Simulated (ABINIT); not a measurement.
# Zero-point renormalisation of the gap of KBr by perturbation theory

How far do phonons shift the band edges of KBr, and how fast does the sum over wavevectors converge?

Main program and level: ABINIT 10.8.3; DFT LDA, scalar-relativistic, plane waves, PseudoDojo norm-conserving pseudopotentials.

## Step 1: Starting point

Symmetry: Fm-3m, No. 225, cubic system. The conventional cell has a = 6.600 Å, b = 6.600 Å, c = 6.600 Å, α = 90.00°, β = 90.00°, γ = 90.00°. Nearest to K lie 6 Br at 3.30 Å. Br has 6 K at 3.30 Å nearest. Farther neighbours and most contacts between anions are not listed.

## Step 2: Relaxation

Band edges move by tens of meV for each per cent of volume, so cell and ions are relaxed before anything is read from the bands.

relax.abi

```
# relaxation
ionmov 2
optcell 2
ecutsm 0.5
dilatmx 1.08
ntime 40
tolmxf 2.0d-06
tolvrs 1.0d-14
prtwf 0
prtden 0
chksymtnons 0

# basis, mesh and filling
ecut 36.0
ngkpt 4 4 4
nshiftk 1
shiftk 0.0 0.0 0.0
istwfk *1
occopt 1
nband 8
nstep 100
diemac 9.0
prtebands 0
prtgsr 0

# cell and atoms
acell 8.819171838 8.819171838 8.819171838
rprim 
    -0.7071067812 0.0 0.7071067812
    0.0 0.7071067812 0.7071067812
    -0.7071067812 0.7071067812 0.0
ntypat 2
znucl 19 35
natom 2
typat 1 2
xred 
    0.0 0.0 0.0
    0.5 0.5 0.5
pp_dirpath "./pseudo"
pseudos "K.upf, Br.upf"
```

The run is started by

```sh
> OMP_NUM_THREADS=1 mpirun -n 4 abinit relax.abi > relax.log
```

Numbers of over 12 decimals in the logs are rounded to 6 here.

The program printed:

```text
- input  file    -> relax.abi
- output file    -> relax.abo
- root for input  files -> relaxi
- root for output files -> relaxo

 Symmetries : space group Fm -3 m (#225); Bravais cF (face-center cubic)
================================================================================
 Values of the parameters that define the memory need of the present run
     intxc =       0    ionmov =       2      iscf =       7    lmnmax =       6
[...]
0.04688    0.09375
           xangst      0.0000000000E+00  0.0000000000E+00  0.0000000000E+00
[...]
xcart      0.0000000000E+00  0.0000000000E+00  0.0000000000E+00
                      -6.0196233136E+00  6.0196233136E+00  6.0196233136E+00
             xred      0.0000000000E+00  0.0000000000E+00  0.0000000000E+00
                       5.0000000000E-01  5.0000000000E-01  5.0000000000E-01
            znucl       19.00000   35.00000

================================================================================
[key lines of the parts left out:]
pressure_GPa:   1.5867E-05
Total energy (etotal) [Ha]= -4.58332753614370E+01
```

Wall time 24 s (4 MPI ranks of Arm Neoverse V2, shared host); peak memory 0.1 GiB.

Step by step:

| step | energy less that of the first step (eV) | largest force (eV/Å) | volume (Å³) |
| --- | --- | --- | --- |
| 1 | 0.0000 | 0.0000 | 71.87 |
| 2 | -0.0037 | 0.0000 | 71.51 |
| 3 | -0.0394 | 0.0000 | 63.26 |
| 4 | -0.0413 | 0.0000 | 64.90 |
| 5 | -0.0414 | 0.0000 | 64.65 |
| 6 | -0.0414 | 0.0000 | 64.65 |

| conventional cell, symmetrised | before | after | change |
| --- | --- | --- | --- |
| a (Å) | 6.600 | 6.371 | -3.5 % |
| b (Å) | 6.600 | 6.371 | -3.5 % |
| c (Å) | 6.600 | 6.371 | -3.5 % |
| volume (Å³/atom) | 35.94 | 32.32 | -10.1 % |

Final coordinates:

```xyz
2
Lattice="-3.1854 0.0000 3.1854 0.0000 3.1854 3.1854 -3.1854 3.1854 0.0000" Properties=species:S:1:pos:R:3 pbc="T T T"
K     0.0000    0.0000    0.0000
Br   -3.1854    3.1854    3.1854
```

Numbers from this step:

- free energy: -1247.1870 eV
- volume per atom: 32.32 Å³
- pressure: 1.59e-5 GPa

The cell shrank by 10.1 % in volume.

## Step 3: Ground state

The ground state, with its potential written out for the Sternheimer part of the self-energy.

gs.abi

```
# ground state
tolvrs 1.0d-16
prtden 1
prtwf 1

# basis, mesh and filling
ecut 36.0
ngkpt 4 4 4
nshiftk 1
shiftk 0.0 0.0 0.0
istwfk *1
occopt 1
nband 8
nstep 100
diemac 9.0
prtebands 0
prtgsr 0

# cell and atoms
acell 8.51303293 8.51303293 8.51303293
rprim 
    -0.7071067812 0.0 0.7071067812
    0.0 0.7071067812 0.7071067812
    -0.7071067812 0.7071067812 0.0
ntypat 2
znucl 19 35
natom 2
typat 1 2
xred 
    0.0 0.0 0.0
    0.5 0.5 0.5
pp_dirpath "./pseudo"
pseudos "K.upf, Br.upf"

prtpot 1
```

The run is started by

```sh
> OMP_NUM_THREADS=1 mpirun -n 4 abinit gs.abi > gs.log
```

The program printed:

```text
- input  file    -> gs.abi
- output file    -> gs.abo
- root for input  files -> gsi
- root for output files -> gso

 Symmetries : space group Fm -3 m (#225); Bravais cF (face-center cubic)
================================================================================
 Values of the parameters that define the memory need of the present run
     intxc =       0    ionmov =       0      iscf =       7    lmnmax =       6
     lnmax =       6     mgfft =      48  mpssoang =       3    mqgrid =    3001
[...]
wtk        0.01563    0.12500    0.06250    0.09375    0.37500    0.18750
                         0.04688    0.09375
           xangst      0.0000000000E+00  0.0000000000E+00  0.0000000000E+00
[...]
xcart      0.0000000000E+00  0.0000000000E+00  0.0000000000E+00
                      -6.0196233134E+00  6.0196233134E+00  6.0196233134E+00
             xred      0.0000000000E+00  0.0000000000E+00  0.0000000000E+00
                       5.0000000000E-01  5.0000000000E-01  5.0000000000E-01
            znucl       19.00000   35.00000

================================================================================
[key lines of the parts left out:]
pressure_GPa:  -5.9692E-03
```

Wall time 4.5 s (4 MPI ranks); peak memory 0.09 GiB; 18 s of CPU time.

Numbers from this step:

```yaml
pressure: -0.005969 GPa
```

The run ends at a pressure of -0.01 GPa.

## Step 4: Linear response on the coarse mesh

Phonons and first-order potentials on the 4×4×4 mesh, with the field response for the long-range dipole terms.

dfpt.abi

```
ndtset 9

# common to the responses
getwfk_filepath "gso_WFK"
nqpt 1
kptopt 3
rfphon 1
rfatpol 1 2
rfdir 1 1 1
tolvrs 1.0d-08
prtpot 1
prtwf 0
prepgkk 0

# d/dk
qpt1 0.0 0.0 0.0
kptopt1 2
rfphon1 0
rfelfd1 2
iscf1 -3
tolvrs1 0.0
tolwfr1 1.0d-18
prtwf1 1
prtpot1 0

# zone centre: displacements and field
qpt2 0.0 0.0 0.0
kptopt2 2
rfelfd2 3
getddk2 1

# the other wavevectors
qpt3 0.25 0.0 0.0
qpt4 0.5 0.0 0.0
qpt5 0.25 0.25 0.0
qpt6 0.5 0.25 0.0
qpt7 -0.25 0.25 0.0
qpt8 0.5 0.5 0.0
qpt9 -0.25 0.5 0.25
getwfq_filepath3 "gso_WFK"
getwfq_filepath4 "gso_WFK"
getwfq_filepath5 "gso_WFK"
getwfq_filepath6 "gso_WFK"
getwfq_filepath7 "gso_WFK"
getwfq_filepath8 "gso_WFK"
getwfq_filepath9 "gso_WFK"

# basis, mesh and filling
ecut 36.0
ngkpt 4 4 4
nshiftk 1
shiftk 0.0 0.0 0.0
istwfk *1
occopt 1
nband 8
nstep 100
diemac 9.0
prtebands 0
prtgsr 0

# cell and atoms
acell 8.51303293 8.51303293 8.51303293
rprim 
    -0.7071067812 0.0 0.7071067812
    0.0 0.7071067812 0.7071067812
    -0.7071067812 0.7071067812 0.0
ntypat 2
znucl 19 35
natom 2
typat 1 2
xred 
    0.0 0.0 0.0
    0.5 0.5 0.5
pp_dirpath "./pseudo"
pseudos "K.upf, Br.upf"
```

The run is started by

```sh
> OMP_NUM_THREADS=1 mpirun -n 4 abinit dfpt.abi > dfpt.log
```

The program printed:

```text
- input  file    -> dfpt.abi
- output file    -> dfpt.abo
- root for input  files -> dfpti
- root for output files -> dfpto

 DATASET    1 : space group Fm -3 m (#225); Bravais cF (face-center cubic)
================================================================================
 Values of the parameters that define the memory need for DATASET  1 (RF).
     intxc =       0      iscf =      -3    lmnmax =       6     lnmax =       6
     mgfft =      48  mpssoang =       3    mqgrid =    3001     natom =       2
[...]
[...]
                       outvars : Printing only first  50 k-points.
           xangst      0.0000000000E+00  0.0000000000E+00  0.0000000000E+00
[...]
xcart      0.0000000000E+00  0.0000000000E+00  0.0000000000E+00
                      -6.0196233134E+00  6.0196233134E+00  6.0196233134E+00
             xred      0.0000000000E+00  0.0000000000E+00  0.0000000000E+00
                       5.0000000000E-01  5.0000000000E-01  5.0000000000E-01
            znucl       19.00000   35.00000

================================================================================
```

Wall time 7.5 min (4 MPI ranks); peak memory 0.15 GiB.

ε∞:

```
2.80 0.00 0.00
0.00 2.80 0.00
0.00 0.00 2.80
```

The ε∞ is isotropic, 2.80.

## Step 5: Bands for the sum, k-mesh 4×4×4

The sum over wavevectors needs wavefunctions at k + q, with a few empty bands.

nscf4_18.abi

```
# bands on the mesh of the sum
iscf -2
getden_filepath "gso_DEN"
tolwfr 1.0d-16
nbdbuf 4
prtwf 1

# basis, mesh and filling
ecut 36.0
ngkpt 4 4 4
nshiftk 1
shiftk 0.0 0.0 0.0
istwfk *1
occopt 1
nband 22
nstep 100
diemac 9.0
prtebands 0
prtgsr 0

# cell and atoms
acell 8.51303293 8.51303293 8.51303293
rprim 
    -0.7071067812 0.0 0.7071067812
    0.0 0.7071067812 0.7071067812
    -0.7071067812 0.7071067812 0.0
ntypat 2
znucl 19 35
natom 2
typat 1 2
xred 
    0.0 0.0 0.0
    0.5 0.5 0.5
pp_dirpath "./pseudo"
pseudos "K.upf, Br.upf"
```

The run is started by

```sh
> OMP_NUM_THREADS=1 mpirun -n 4 abinit nscf4_18.abi > nscf4_18.log
```

The program printed:

```text
- input  file    -> nscf4_18.abi
- output file    -> nscf4_18.abo
- root for input  files -> nscf4_18i
- root for output files -> nscf4_18o

 Symmetries : space group Fm -3 m (#225); Bravais cF (face-center cubic)
================================================================================
 Values of the parameters that define the memory need of the present run
     intxc =       0    ionmov =       0      iscf =      -2    lmnmax =       6
     lnmax =       6     mgfft =      48  mpssoang =       3    mqgrid =    3001
[...]
typat      1  2
              wtk        0.01563    0.12500    0.06250    0.09375    0.37500    0.18750
                         0.04688    0.09375
           xangst      0.0000000000E+00  0.0000000000E+00  0.0000000000E+00
[...]
xcart      0.0000000000E+00  0.0000000000E+00  0.0000000000E+00
                      -6.0196233134E+00  6.0196233134E+00  6.0196233134E+00
             xred      0.0000000000E+00  0.0000000000E+00  0.0000000000E+00
                       5.0000000000E-01  5.0000000000E-01  5.0000000000E-01
            znucl       19.00000   35.00000

================================================================================
```

Elapsed: 7.3 s, on 4 MPI ranks; peak memory 0.08 GiB.

This step gave:

```yaml
gap_on_the_mesh_of_this_run: 4.322 eV
```

## Step 6: The electron–phonon self-energy, k-mesh 4×4×4, fine mesh 4×4×4

The Fan–Migdal and Debye–Waller terms at the band edges. High empty bands enter by the Sternheimer equation, and the divergence of polar coupling at the zone centre is integrated analytically.

eph_q4.abi

```
# electron-phonon self-energy
optdriver 7
eph_task 4
getddb_filepath "merged_DDB"
getdvdb_filepath "merged_DVDB"
getwfk_filepath "nscf4_18o_WFK"
getpot_filepath "gso_POT"
ddb_ngqpt 4 4 4
eph_ngqpt_fine 4 4 4
eph_stern 1
eph_intmeth 1
zcut 0.01 eV
tmesh 0.0 100.0 9
gw_qprange 0
symsigma 1
eph_frohl_ntheta 12
nfreqsp 241
freqspmax 2.4 eV
prtphdos 0
mixprec 1
boxcutmin 1.1
tolwfr 1.0d-14

# basis, mesh and filling
ecut 36.0
ngkpt 4 4 4
nshiftk 1
shiftk 0.0 0.0 0.0
istwfk *1
occopt 1
nband 18
nstep 100
diemac 9.0
prtebands 0
prtgsr 0

# cell and atoms
acell 8.51303293 8.51303293 8.51303293
rprim 
    -0.7071067812 0.0 0.7071067812
    0.0 0.7071067812 0.7071067812
    -0.7071067812 0.7071067812 0.0
ntypat 2
znucl 19 35
natom 2
typat 1 2
xred 
    0.0 0.0 0.0
    0.5 0.5 0.5
pp_dirpath "./pseudo"
pseudos "K.upf, Br.upf"
```

mrgddb.in

```
merged_DDB
merged
8
dfpto_DS2_DDB
dfpto_DS3_DDB
dfpto_DS4_DDB
dfpto_DS5_DDB
dfpto_DS6_DDB
dfpto_DS7_DDB
dfpto_DS8_DDB
dfpto_DS9_DDB
```

mrgdv.in

```
merged_DVDB
merged
28
dfpto_DS2_POT1
dfpto_DS2_POT4
dfpto_DS3_POT1
dfpto_DS3_POT2
dfpto_DS3_POT4
dfpto_DS3_POT5
dfpto_DS4_POT1
dfpto_DS4_POT2
dfpto_DS4_POT4
dfpto_DS4_POT5
dfpto_DS5_POT1
dfpto_DS5_POT4
dfpto_DS6_POT1
dfpto_DS6_POT2
dfpto_DS6_POT3
dfpto_DS6_POT4
dfpto_DS6_POT5
dfpto_DS6_POT6
dfpto_DS7_POT1
dfpto_DS7_POT3
dfpto_DS7_POT4
dfpto_DS7_POT6
dfpto_DS8_POT1
dfpto_DS8_POT4
dfpto_DS9_POT1
dfpto_DS9_POT2
dfpto_DS9_POT4
dfpto_DS9_POT5
```

The run is started by

```sh
> OMP_NUM_THREADS=1 mpirun -n 4 abinit eph_q4.abi > eph_q4.log
```

The program printed:

```text
- input  file    -> eph_q4.abi
- output file    -> eph_q4.abo
- root for input  files -> eph_q4i
- root for output files -> eph_q4o

 Symmetries : space group Fm -3 m (#225); Bravais cF (face-center cubic)
================================================================================
 Values of the parameters that define the memory need of the present run
     intxc =       0    ionmov =       0      iscf =       7    lmnmax =       6
     lnmax =       6     mgfft =      27  mpssoang =       3    mqgrid =    3001
[...]
tolwfr      1.00000000E-14
            tmesh      0.00000000E+00  1.00000000E+02  9.00000000E+00
            typat      1  2
           xangst      0.0000000000E+00  0.0000000000E+00  0.0000000000E+00
[...]
xcart      0.0000000000E+00  0.0000000000E+00  0.0000000000E+00
                      -6.0196233134E+00  6.0196233134E+00  6.0196233134E+00
             xred      0.0000000000E+00  0.0000000000E+00  0.0000000000E+00
                       5.0000000000E-01  5.0000000000E-01  5.0000000000E-01
             zcut      3.67493222E-04 Hartree
            znucl       19.00000   35.00000

================================================================================
```

It took 3.7 s on 4 MPI ranks; peak memory 0.09 GiB.

Bands 1 to 8 are filled. Self energy, by row:

| T (K) | k1 | k2 | k3 | band | E_KS (eV) | E_QP (eV) | E_QP - E_KS (eV) | Re Sigma(E_KS) (eV) | Im Sigma(E_KS) (eV) | Z | Fan-Migdal (eV) | Debye-Waller (eV) |
| --- | --- | --- | --- | --- | --- | --- | --- | --- | --- | --- | --- | --- |
| 0 | 0 | 0 | 0 | 6 | 0.46 | 0.642 | 0.182 | 0.201 | -0.001 | 0.903 | -0.176 | 0.377 |
| 0 | 0 | 0 | 0 | 7 | 0.46 | 0.642 | 0.182 | 0.201 | -0.001 | 0.903 | -0.176 | 0.377 |
| 0 | 0 | 0 | 0 | 8 | 0.46 | 0.642 | 0.182 | 0.201 | -0.001 | 0.903 | -0.176 | 0.377 |
| 0 | 0 | 0 | 0 | 9 | 4.783 | 4.6 | -0.183 | -0.184 | 0 | 0.991 | -0.474 | 0.289 |
| 300 | 0 | 0 | 0 | 6 | 0.46 | 0.663 | 0.203 | 0.285 | -0.004 | 0.711 | -2.364 | 2.649 |
| 300 | 0 | 0 | 0 | 7 | 0.46 | 0.663 | 0.203 | 0.285 | -0.004 | 0.711 | -2.364 | 2.649 |
| 300 | 0 | 0 | 0 | 8 | 0.46 | 0.663 | 0.203 | 0.285 | -0.004 | 0.711 | -2.364 | 2.649 |
| 300 | 0 | 0 | 0 | 9 | 4.783 | 4.561 | -0.222 | -0.233 | 0 | 0.954 | -2.017 | 1.784 |
| 600 | 0 | 0 | 0 | 6 | 0.46 | 0.679 | 0.219 | 0.395 | -0.008 | 0.553 | -4.871 | 5.267 |
| 600 | 0 | 0 | 0 | 7 | 0.46 | 0.679 | 0.219 | 0.395 | -0.008 | 0.553 | -4.871 | 5.267 |
| 600 | 0 | 0 | 0 | 8 | 0.46 | 0.679 | 0.219 | 0.395 | -0.008 | 0.553 | -4.871 | 5.267 |
| 600 | 0 | 0 | 0 | 9 | 4.783 | 4.516 | -0.267 | -0.292 | -0.001 | 0.913 | -3.83 | 3.538 |

Non-adiabatic Allen-Heine-Cardona theory, fixed cell. The shift of the fundamental gap, on the mass shell by temperature:

| temperature (K) | shift of the fundamental gap, on the mass shell (meV) |
| --- | --- |
| 0 | -385 |
| 100 | -412 |
| 200 | -462 |
| 300 | -518 |
| 400 | -574 |
| 500 | -630 |
| 600 | -687 |
| 700 | -744 |
| 800 | -801 |

## Step 7: Self-energy, k-mesh 8×8×8, fine mesh 8×8×8

A denser mesh for the sum, with the potentials interpolated from the coarse one.

eph_q8.abi, as its differences from eph_q4.abi of step 6:

```diff
@@ -5,6 +5,6 @@
 getdvdb_filepath "merged_DVDB"
-getwfk_filepath "nscf4_18o_WFK"
+getwfk_filepath "nscf8_18o_WFK"
 getpot_filepath "gso_POT"
 ddb_ngqpt 4 4 4
-eph_ngqpt_fine 4 4 4
+eph_ngqpt_fine 8 8 8
 eph_stern 1
@@ -25,3 +25,3 @@
 ecut 36.0
-ngkpt 4 4 4
+ngkpt 8 8 8
 nshiftk 1
```

The run is started by

```sh
> OMP_NUM_THREADS=1 mpirun -n 4 abinit eph_q8.abi > eph_q8.log
```

The program printed:

```text
- input  file    -> eph_q8.abi
- output file    -> eph_q8.abo
- root for input  files -> eph_q8i
- root for output files -> eph_q8o

 Symmetries : space group Fm -3 m (#225); Bravais cF (face-center cubic)
================================================================================
 Values of the parameters that define the memory need of the present run
     intxc =       0    ionmov =       0      iscf =       7    lmnmax =       6
     lnmax =       6     mgfft =      27  mpssoang =       3    mqgrid =    3001
[...]
tolwfr      1.00000000E-14
            tmesh      0.00000000E+00  1.00000000E+02  9.00000000E+00
            typat      1  2
           xangst      0.0000000000E+00  0.0000000000E+00  0.0000000000E+00
[...]
xcart      0.0000000000E+00  0.0000000000E+00  0.0000000000E+00
                      -6.0196233134E+00  6.0196233134E+00  6.0196233134E+00
             xred      0.0000000000E+00  0.0000000000E+00  0.0000000000E+00
                       5.0000000000E-01  5.0000000000E-01  5.0000000000E-01
             zcut      3.67493222E-04 Hartree
            znucl       19.00000   35.00000

================================================================================
```

Elapsed: 8.6 s, on 4 MPI ranks; peak memory 0.12 GiB; 34 s of CPU time.

Bands 1 to 8 are filled; E_QP and Z are left blank where the level sits near a pole and the linearised equation fails. Self energy, by row:

| T (K) | k1 | k2 | k3 | band | E_KS (eV) | E_QP (eV) | E_QP - E_KS (eV) | Re Sigma(E_KS) (eV) | Im Sigma(E_KS) (eV) | Z | Fan-Migdal (eV) | Debye-Waller (eV) |
| --- | --- | --- | --- | --- | --- | --- | --- | --- | --- | --- | --- | --- |
| 0 | 0 | 0 | 0 | 6 | 0.46 | 0.563 | 0.103 | 0.136 | -0.003 | 0.754 | -0.252 | 0.388 |
| 0 | 0 | 0 | 0 | 7 | 0.46 | 0.563 | 0.103 | 0.136 | -0.003 | 0.754 | -0.252 | 0.388 |
| 0 | 0 | 0 | 0 | 8 | 0.46 | 0.563 | 0.103 | 0.136 | -0.003 | 0.754 | -0.252 | 0.388 |
| 0 | 0 | 0 | 0 | 9 | 4.783 | 4.681 | -0.101 | -0.103 | 0 | 0.982 | -0.4 | 0.297 |
| 300 | 0 | 0 | 0 | 6 | 0.46 | - | - | 0.269 | -0.014 | - | -2.616 | 2.885 |
| 300 | 0 | 0 | 0 | 7 | 0.46 | - | - | 0.269 | -0.014 | - | -2.616 | 2.885 |
| 300 | 0 | 0 | 0 | 8 | 0.46 | - | - | 0.269 | -0.014 | - | -2.616 | 2.885 |
| 300 | 0 | 0 | 0 | 9 | 4.783 | 4.633 | -0.149 | -0.161 | -0.001 | 0.926 | -2.101 | 1.94 |
| 600 | 0 | 0 | 0 | 6 | 0.46 | - | - | 0.452 | -0.03 | - | -5.286 | 5.738 |
| 600 | 0 | 0 | 0 | 7 | 0.46 | - | - | 0.452 | -0.03 | - | -5.286 | 5.738 |
| 600 | 0 | 0 | 0 | 8 | 0.46 | - | - | 0.452 | -0.03 | - | -5.286 | 5.738 |
| 600 | 0 | 0 | 0 | 9 | 4.783 | 4.58 | -0.202 | -0.234 | -0.002 | 0.863 | -4.084 | 3.85 |

Non-adiabatic Allen-Heine-Cardona theory, fixed cell. The shift of the fundamental gap, on the mass shell by temperature:

| temperature (K) | shift of the fundamental gap, on the mass shell (meV) |
| --- | --- |
| 0 | -239 |
| 100 | -273 |
| 200 | -348 |
| 300 | -430 |
| 400 | -515 |
| 500 | -601 |
| 600 | -686 |
| 700 | -773 |
| 800 | -859 |

On the mass shell the zero-point shift moves by +146 meV from the mesh before.

(Continued in part 2 of 3.)

[Launcher and loader lines and one remark on files are left out of these logs.]

[Logs are printed without paths, hosts, clocks, repeated set-up lines and the standing remarks that a program may print on its own settings, such as how far it seeks lower states.]

[Hosts, paths, dates, database ids (printed as entryN), source tags and the programs' standing remarks are cut or masked in the printed files.]
